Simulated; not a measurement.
# V_C-H in C (Fd-3m), charge −1, part 2 of 2

Aim: the structure, spin and electronic states of V_C-H in C (Fd-3m) with charge −1. The model is a cell of 128 host atoms with 1 C taken out and 1 H put in.

Plane-wave PAW DFT, PBEsol; relaxation and single points of a defect supercell at fixed charge in a uniform background.

So far. Step 2 (Relaxation, PBEsol): Neighbours of the added atoms: H128: C54 1.08, C84 1.93, C78 1.93 Å.

## 3. Single point

Level of this step: plane-wave PAW DFT, PBEsol; single point of a charged defect supercell on the structure relaxed with PBEsol; PAW set soft_1.

The relaxed structure is kept and the sampling changed to a 2×2×2 shifted mesh. This run also reports how far each state near the gap is spread, and the spin density at the nuclei.

The sampling is now a 2×2×2 shifted mesh.

qm1_M2.point/input.yaml reads:

```yaml
crystal:
  checkpoint: "../qm1_M2.relax.run"
  host: checkpoint
total_charge: -1
basis:
  ecutwfc: 420
  xc_grid: 2
hamiltonian:
  xc: pbesol
  pseudopotentials: { kind: paw, paw: { folder: soft_1 }, xc_functional: pbe }
kpoints:
  mp_grid: { grid: [2, 2, 2], shift: [0.5, 0.5, 0.5] }
magnetization:
  spin_polarized: true
  initial_magnetization: 2
  spin_locking: { lock_magnetization: hard }
scf:
  occupations: { method: fermi_dirac, width: 0.01 }
  max_iter: 80
output:
  forces: true
  eigenvalues: true
  charged_corrections:
    epsilon: 5.87
    static_epsilon: 5.87
    defect_position: [0.5, 0.5, 0.5]
  eigenstates: { localisation: true }
  populations: true
  efg: {}
  band_densities: [{ bands: [v1, v1] }, { bands: [c1, c1] }]
  write_density: true
  write_potential: true
  volumetric_format: npy
checkpoint:
  read: "../qm1_M2.relax.run"
  write: "../qm1_M2.point.run"
  compress: false
  write_wavefunctions: false
  write_every: 100000
```

Command:

```bash
> dft run input.yaml --threads 4 --pin off --max-ram 15073MiB --backend cpu --events-out ev --progress --plain --runs-dir out
```

Numbers of over 12 decimals in the logs are rounded to 6 here.

The log of the run:

```text
[...]
crystal.checkpoint: the structure is that of <dir>, a `relax` run, at its step 7: its result, under pbesol at a charge of -1 e; 128 atoms read, 0 with a starting moment; crystal.structure_sha256 for this input is
[...]
Crystal: 128 atoms, lattice volume = 718.100 Å³
Basis set: ecut = 420 eV, 14163 PW (Γ), exchange–correlation on 144×144×144 points (8 copies of the dense FFT grid, shifted against one another)
Bands: 384, of which v1, the nominal top of the filled ones, is band 255 counted from 1 (254 counted from 0)
Symmetry: 1 space group operations
[...]
k-points: 4 of 8 (time reversal used)
[...]
Starting moments: Σ|m| = 2 μB on 128 of 128 sites; this step starts from the density that it was given
[...]
SCF iter   6: F=-31322.147244 eV  HF=-31322.147244 eV  |F-HF|=1.20e-8  |Δ(HF+E_count)|=   2.63e-9  Δρ=1.30e-6 (↑8.33e-7 ↓1.30e-6)  dr2=3.03e-8  dr2_m=1.51e-9  M=2.000 μB ∫|m|=2.191 μB  ethr=1.96e-11  ⟨swp⟩=13.6  Hψ=17583  notcnv=0
SCF 1 converged in 6 iterations: F = -31322.147244 eV  dr2 = 3.03e-8
[...]
SCF converged after 6 iterations
Stability checked in part: among states of this total moment the steps that led to this state did not find it unstable. No probe was made; neither looks for a lower state of another moment (fixed_total_moment; see scf.lower_state_search)
Magnetization: 2.0000 μB (256.0000 up, 254.0000 down)
Absolute magnetization: 2.1924 μB (∫|ρ↑−ρ↓|, with the PAW one-centre terms)
[...]
Per-site moments (μB) at R_I (Å): [(-0.000100427, 0.634680), (0.00057052, 0.634550), (-5.829097614138199e-5, 0.634479), [... 125 left out ...]
Free energy (F): -31322.147244 eV
[...]
Internal energy: -31322.147244 eV  (E = F + TS)
E sigma→0 (E₀):  -31322.147244 eV
Fermi energy:    15.283924 (↑ 16.348855, ↓ 14.986008) eV
[...]
--- Forces (eV/Å), atoms counted from 1 ---
  atom   1  C      0.03357589     0.03568242     0.03569536
  atom   2  C     -0.03614833    -0.03275152    -0.03361892
  [... 51 atoms left out ...]
  atom  54  C      0.10686038    -0.05638070    -0.05313542
  [... 22 atoms left out ...]
  atom  77  C      0.01254233     0.02003215     0.03058142
  atom  78  C      0.02233749    -0.17394307     0.16010161
  atom  79  C     -0.00923844     0.06537533    -0.00968016
  [... 3 atoms left out ...]
  atom  83  C      0.01745714     0.03506757     0.01848545
  atom  84  C      0.01649585     0.15505131    -0.17159083
  atom  85  C     -0.10978474    -0.09863227    -0.09923396
  atom  86  C      0.05342439     0.04791007    -0.01121195
  [... 5 atoms left out ...]
  atom  92  C      0.05212970    -0.01161877     0.04873595
  [... 35 atoms left out ...]
  atom 128  H     -0.12094389     0.13961431     0.13855039
  max |Σ_I F_I| component: 9.07e-6 eV/Å
--- PAW observables at the nuclei: V_zz in 10²¹ V/m², potentials from the cell's mean, atoms counted from 1 ---
  [... 106 lines on atoms farther from the defect left out ...]
  atom  54  C  V_zz =    -3.267549   η = 0.0060   by run symmetry: allowed
            electrostatic potential = -420.954233 V   contact ρ = 860.172259 e/Å³   contact ρ_s (e/Å³): all electrons -0.069327, valence -0.070043
  [... 44 lines on atoms farther from the defect left out ...]
  atom  77  C  V_zz =    -0.699506   η = 0.4967   by run symmetry: allowed
[...]
atom  78  C  V_zz =    -1.891333   η = 0.1213   by run symmetry: allowed
[...]
atom  79  C  V_zz =    -0.721657   η = 0.4779   by run symmetry: allowed
[...]
atom  83  C  V_zz =    -0.698928   η = 0.4954   by run symmetry: allowed
[...]
atom  84  C  V_zz =    -1.893813   η = 0.1215   by run symmetry: allowed
[...]
atom  85  C  V_zz =    -1.951066   η = 0.1259   by run symmetry: allowed
[...]
atom  86  C  V_zz =    -0.720643   η = 0.4910   by run symmetry: allowed
[...]
atom  92  C  V_zz =    -0.720660   η = 0.4904   by run symmetry: allowed
[...]
atom 128  H  V_zz =    +2.282363   η = 0.0001   by run symmetry: allowed
[...]
--- Charged-cell corrections in eV (Makov–Payne, q = -1.000 e, ε = 5.870) ---
[...]
E_corr1          = +0.395605  (monopole, q²α_M/2εL)
[...]
--- Band table (eV; the first three rows and the last of 8) ---
[...]
[... further k-points left out ...]
--- Löwdin populations: 128 sites ---
  site symbol       q [e]    m [muB]
     0      C      3.9922    -0.0002
     1      C      3.9923     0.0010
  [... 51 atoms left out ...]
    53      C      4.1863    -0.0045
  [... 22 atoms left out ...]
    76      C      3.9862    -0.0117
    77      C      4.1353     0.5409
    78      C      3.9859    -0.0120
  [... 3 atoms left out ...]
    82      C      3.9862    -0.0117
    83      C      4.1356     0.5405
    84      C      4.1395     0.5307
    85      C      3.9857    -0.0113
  [... 5 atoms left out ...]
    91      C      3.9857    -0.0113
  [... 35 atoms left out ...]
   127      H      0.7842    -0.0003
  spilling = 0.003386 (of n_electrons = 510.000000)
--- Band densities, each state counted as filled ---
  window                                       electrons  max residual (eV)  cut levels
  bands: [v1, v1]                    1.000000 + 1.000000             4.0e-4           0
  bands: [c1, c1]                    1.000000 + 1.000000             3.5e-4           0
```

Run time: 3 min. Hardware: 4 threads of Arm Neoverse V2, shared host; peak memory 5.5 GiB.

Under PBEsol at a 2×2×2 shifted mesh the largest force component on this structure is 0.17 eV/Å, so it isn't at rest in these settings.

States next to the filling edge at the first k-point, on the run's own zero (eigenstates.tsv). The participation number counts the atoms that a state is spread over, of 128; bands count from 0.

| spin | band | energy (eV) | occupation | participation | largest share on | share |
| --- | --- | --- | --- | --- | --- | --- |
| down | 248 | 12.050 | 1.00 | 115.3 | C76 | 0.01 |
| down | 249 | 12.070 | 1.00 | 114.8 | C4 | 0.01 |
| down | 250 | 12.512 | 1.00 | 120.5 | C85 | 0.01 |
| down | 251 | 12.949 | 1.00 | 114.7 | C84 | 0.02 |
| down | 252 | 12.987 | 1.00 | 120.2 | C109 | 0.01 |
| down | 253 | 14.366 | 1.00 | 14.6 | C85 | 0.14 |
| down | 254 | 15.803 | 0.00 | 7.0 | C85 | 0.34 |
| down | 255 | 16.021 | 0.00 | 6.5 | C78 | 0.27 |
| down | 256 | 17.931 | 0.00 | 117.4 | C119 | 0.01 |
| down | 257 | 17.941 | 0.00 | 117.2 | C95 | 0.01 |
| down | 258 | 17.958 | 0.00 | 116.1 | C43 | 0.02 |
| up | 250 | 12.472 | 1.00 | 114.8 | C85 | 0.02 |
| up | 251 | 12.847 | 1.00 | 96.2 | C78 | 0.03 |
| up | 252 | 12.930 | 1.00 | 113.8 | C78 | 0.02 |
| up | 253 | 13.794 | 1.00 | 20.0 | C85 | 0.12 |
| up | 254 | 14.760 | 1.00 | 7.1 | C85 | 0.34 |
| up | 255 | 14.962 | 1.00 | 6.9 | C78 | 0.26 |
| up | 256 | 17.921 | 0.00 | 117.5 | C125 | 0.01 |
| up | 257 | 17.924 | 0.00 | 118.1 | C95 | 0.01 |
| up | 258 | 17.945 | 0.00 | 117.1 | C43 | 0.02 |
| up | 259 | 17.977 | 0.00 | 117.2 | C57 | 0.01 |
| up | 260 | 17.979 | 0.00 | 117.1 | C75 | 0.01 |

Under PBEsol at the first k-point of a 2×2×2 shifted mesh, the highest filled state is spin up, spread over 7 of 128 atoms, and the lowest empty one, 0.84 eV above it, is spin down, spread over 7 of 128 atoms.

Löwdin populations of the atoms near the centre, and their excess over far atoms of the same element, which can also hold differences between inequivalent host sites (the log counts sites from 0):

| atom | distance from the centre (Å) | electrons | excess |
| --- | --- | --- | --- |
| H128 | 0.58 | 0.784 | - |
| C85 | 1.65 | 4.140 | 0.147 |
| C78 | 1.65 | 4.135 | 0.143 |
| C54 | 1.66 | 4.186 | 0.194 |
| C84 | 1.66 | 4.136 | 0.143 |
| C86 | 2.49 | 3.986 | -0.007 |
| C79 | 2.49 | 3.986 | -0.006 |
| C77 | 2.49 | 3.986 | -0.006 |

The largest moments in the atoms' spheres: C78 0.23, C84 0.23, C85 0.23, C72 0.02, C89 0.02, C70 0.02 μB.

Isotropic hyperfine couplings from the contact spin densities (Fermi contact term with core polarisation, no dipolar part), the largest:

| atom | isotope | distance from the centre (Å) | contact spin density (e/Å³) | A (MHz) |
| --- | --- | --- | --- | --- |
| C85 | 13C | 1.65 | 1.07 | 88.8 |
| C84 | 13C | 1.66 | 1.06 | 88.7 |
| C78 | 13C | 1.65 | 1.06 | 88.5 |
| C72 | 13C | 3.87 | 0.173 | 14.4 |
| C89 | 13C | 3.88 | 0.173 | 14.4 |
| C70 | 13C | 3.87 | 0.169 | 14.1 |
| C82 | 13C | 3.88 | 0.169 | 14.1 |
| C87 | 13C | 3.88 | 0.167 | 13.9 |
| C93 | 13C | 3.88 | 0.167 | 13.9 |
| C101 | 13C | 3.88 | 0.144 | 12.0 |

Spin density in the ac plane at fractional y = 0.500, through the centre, with atoms of C and H within 0.45 Å of it.

Values in e/Å³, 13 rows by 16 columns, each cell a mean:
```
 0.00  0.00  0.00  0.00  0.00  0.00  0.00  0.00  0.01  0.00  0.00  0.00  0.00  0.00  0.00  0.00
 0.00  0.00  0.00  0.00  0.00  0.00  0.00  0.00  0.01  0.01  0.00  0.00  0.00  0.00  0.00  0.00
 0.00  0.00  0.00  0.00  0.00  0.00  0.00  0.00  0.02  0.02  0.00  0.00  0.00  0.00  0.00  0.00
 0.00  0.00  0.00  0.00  0.01  0.00  0.00  0.00  0.00  0.00  0.00  0.00  0.00  0.00  0.00  0.00
 0.00  0.00  0.00  0.00  0.00  0.00  0.00  0.02  0.04  0.02  0.01  0.00  0.00  0.00  0.00  0.00
 0.00  0.00  0.00  0.00  0.00  0.00  0.00  0.02  0.11  0.18  0.02 -0.01  0.01  0.02  0.00  0.00
 0.00  0.00  0.00  0.00  0.00  0.00  0.00  0.01  0.01  0.05  0.03 -0.01  0.00  0.01  0.00  0.00
 0.00  0.00  0.00  0.00  0.00  0.00  0.00  0.02  0.09  0.08  0.01  0.00  0.00  0.00  0.00  0.00
 0.00  0.00  0.00  0.00  0.00  0.00  0.00  0.00  0.07  0.17  0.04  0.00  0.00  0.01  0.00  0.00
 0.00  0.00  0.00  0.00  0.00  0.00  0.00  0.00  0.00  0.01  0.01 -0.01  0.00  0.00  0.00  0.00
 0.00  0.00  0.00  0.00  0.00  0.00  0.00  0.00  0.01  0.00  0.01  0.00  0.01  0.01  0.00  0.00
 0.00  0.00  0.00  0.00  0.00  0.00  0.00  0.00  0.01  0.02  0.00  0.00  0.01  0.02  0.00  0.00
 0.00  0.00  0.00  0.00  0.00  0.00  0.00  0.00  0.01  0.00  0.00  0.00  0.00  0.00  0.00  0.00
```
Columns run along a (10.1 Å), rows up along c (10.1 Å). Atoms in or near the plane, at fractional coordinates: C at (0.00, 0.00), C at (0.00, 0.25), C at (0.00, 0.50), C at (0.00, 0.75), C at (0.25, 0.00), C at (0.25, 0.25), C at (0.25, 0.50), C at (0.25, 0.75), C at (0.50, 0.00), C at (0.50, 0.25), C at (0.50, 0.75), C at (0.75, 0.00), C at (0.75, 0.25), C at (0.75, 0.50) and more.

Valence density in the ac plane at fractional y = 0.500, through the centre, with atoms of C and H within 0.45 Å of it. It is the smooth field of the valence electrons, not physical close to the nuclei.

Ten even steps from '_' (0.1 e/Å³) to '@' (1.7 e/Å³), each cell a mean:
```
@@%%==....--##@@%%==....--##@@%%==....--**@@%%==....--##
**##==..____::**##==..____::**%%==..____::**##==..____::
--**++::..__..--**++::____..--**++::____..--**++::____..
==****++------==++**++--::::==****++--::--==****++--::--
####******########******########******########******####
@@%%++--==##@@@@%%++--==##@@@@%%++--==##@@@@%%++--==##@@
@@%%==....--##@@%%==....--##@@@@==....--##@@%%==....--##
**##==..____--####--..____::**%%++..____::**%%==..____::
--**++::____..==**==::______--****--..__..--**++::..__..
==****++------==++**++::..__..==**++==----==****++--::--
%%##******##%%%%##******==..__::==++**%%%%####******####
@@%%++--==%%@@@@%%==--==++::____..::==##@@@@%%++--==##@@
@@%%==....--##@@%%==..__....________..--**@@%%==....--**
**##==..____::**##==..__________________::**##==..____::
--**++::____..--**++::______..::::..____..--**++::____..
==++**++--::::==++**++--::::--++++==--::::--****++--::::
####******########******####%%##******########******####
@@%%++--==##@@@@%%++--==##@@@@@@++==++%%@@@@%%++--==##@@
@@%%==....--##@@%%==....--**@@%%==::..--##@@%%==....--**
**##==..____::**##==..____::**##==..____::**##==..____::
--**++::____..--**++::____..--**++::____..--**++::..__..
==****++--::::==++**++--::--==****++--::::==****++--::::
####******########******########******########******####
@@%%++--==##@@@@%%++--==##@@@@%%++--==##@@@@%%++--==##@@
```
Columns run along a (10.1 Å), rows up along c (10.1 Å). Atoms in or near the plane, at fractional coordinates: C at (0.00, 0.00), C at (0.00, 0.25), C at (0.00, 0.50), C at (0.00, 0.75), C at (0.25, 0.00), C at (0.25, 0.25), C at (0.25, 0.50), C at (0.25, 0.75), C at (0.50, 0.00), C at (0.50, 0.25), C at (0.50, 0.75), C at (0.75, 0.00), C at (0.75, 0.25), C at (0.75, 0.50) and more.

Electrostatic potential energy in the ac plane at fractional y = 0.500, through the centre, with atoms of C and H within 0.45 Å of it. With pseudopotentials it is smooth inside the atoms' cores, unlike the true potential.

Ten even steps from '0' (-45 eV) to '9' (16 eV), each cell a mean:
```
0279983027998302799840279984
6689998667999866899986689998
8778999877899987789998778999
8646888864688886468888646888
5656753565575357567534656753
0478850047885003788500378850
0279983027998302799830279983
6689998668999865799986689998
8778999878999997789998778999
8646888865899997568888646888
5656753566776999767534755753
0478850048986799998500478850
0279983127999999999840279984
6689998668999999999986689998
8778999877899999999998778999
8646888864688887679888646888
5755753475675347557535756753
0478850037885003778500488850
0279983027998412799840279984
6689998667999866899986689998
8778999877899987789998778999
8646888864688886468888646888
5655753565575356557534755753
0478850037885003788500378850
```
Columns run along a (10.1 Å; values clipped at the 3rd and 97th percentile), rows up along c (10.1 Å). Atoms in or near the plane, at fractional coordinates: C at (0.00, 0.00), C at (0.00, 0.25), C at (0.00, 0.50), C at (0.00, 0.75), C at (0.25, 0.00), C at (0.25, 0.25), C at (0.25, 0.50), C at (0.25, 0.75), C at (0.50, 0.00), C at (0.50, 0.25), C at (0.50, 0.75), C at (0.75, 0.00), C at (0.75, 0.25), C at (0.75, 0.50) and more.

From the caveats of place-levels on the PBEsol run of this state at a 2×2×2 shifted mesh, each cut to its opening words:

- charge −1 (2 μB): it parts from the run at its places by a charge that spreads by about 1.6 Å along one vector (1.4 Å or more is wide), by its potential at epsilon 5.87, taken [...]

## 4. Results

| Quantity | Value |
| --- | --- |
| charge | −1 |
| total moment | 2.00 μB, locked in the input |
| energy gained in the first finished relaxation of this state as set up | 7.78 eV, from the start as set up |
| largest displacement from the places given at the start | 0.14 Å |
| atoms nearest to the centre | H 0.58, C 1.65, C 1.65, C 1.66, C 1.66, C 2.49, C 2.49, C 2.49, C 2.50, C 2.50, C 2.50, C 2.51, C 2.51, C 2.52 Å |
| correction by place-levels, image charge and alignment (PBEsol) | 0.51 eV |
| highest filled state at the first k-point | spin up, spread over 7 of 128 atoms |
| lowest empty state at the first k-point | 0.84 eV above it, spin down, spread over 7 of 128 atoms |

What this shows: At charge −1 the cell relaxes by 7.78 eV from its start (a figure that depends in part on that start) in its first finished relaxation; after the last one (PBEsol) atoms stand up to 0.14 Å from the places given at the start; at the first k-point the highest filled state is spread over 7 of 128 atoms and the lowest empty one lies 0.84 eV above it. place-levels (PBEsol) holds charge −1 at 2 μB (lowest) and 0 μB (0.35 eV over the lowest), and puts (0/−1) at 1.72 eV above the valence top, with a gap of 4.02 eV. The energy fell by 7.779 eV from the randomly displaced start; against the sites as typed, H128 ends farthest off, by 0.14 Å, once the mean shift is taken out. Against a neutral run at the same places, place-levels reads the difference in charge as wide (1.57 Å where it is widest against the cell, wide from 1.42 Å); the carrier so read can be that of either run. Keep in mind: PBEsol makes the gap too small and tends to spread out bound carriers; force components of up to 0.17 eV/Å remain in a run at the final settings.

[Logs are printed without paths, hosts, clocks, repeated set-up lines and the standing remarks that a program may print on its own settings, such as how far it seeks lower states.]

[Hosts, paths, dates, database ids (printed as entryN), source tags and the programs' standing remarks are cut or masked in the printed files.]

[A defect's name tells the site on which it was built; relaxed atoms can leave that site.]

[For some hosts the program warned that the k-mesh of the response run may be too coarse for force constants and the static dielectric constant; such warnings are not shown here.]
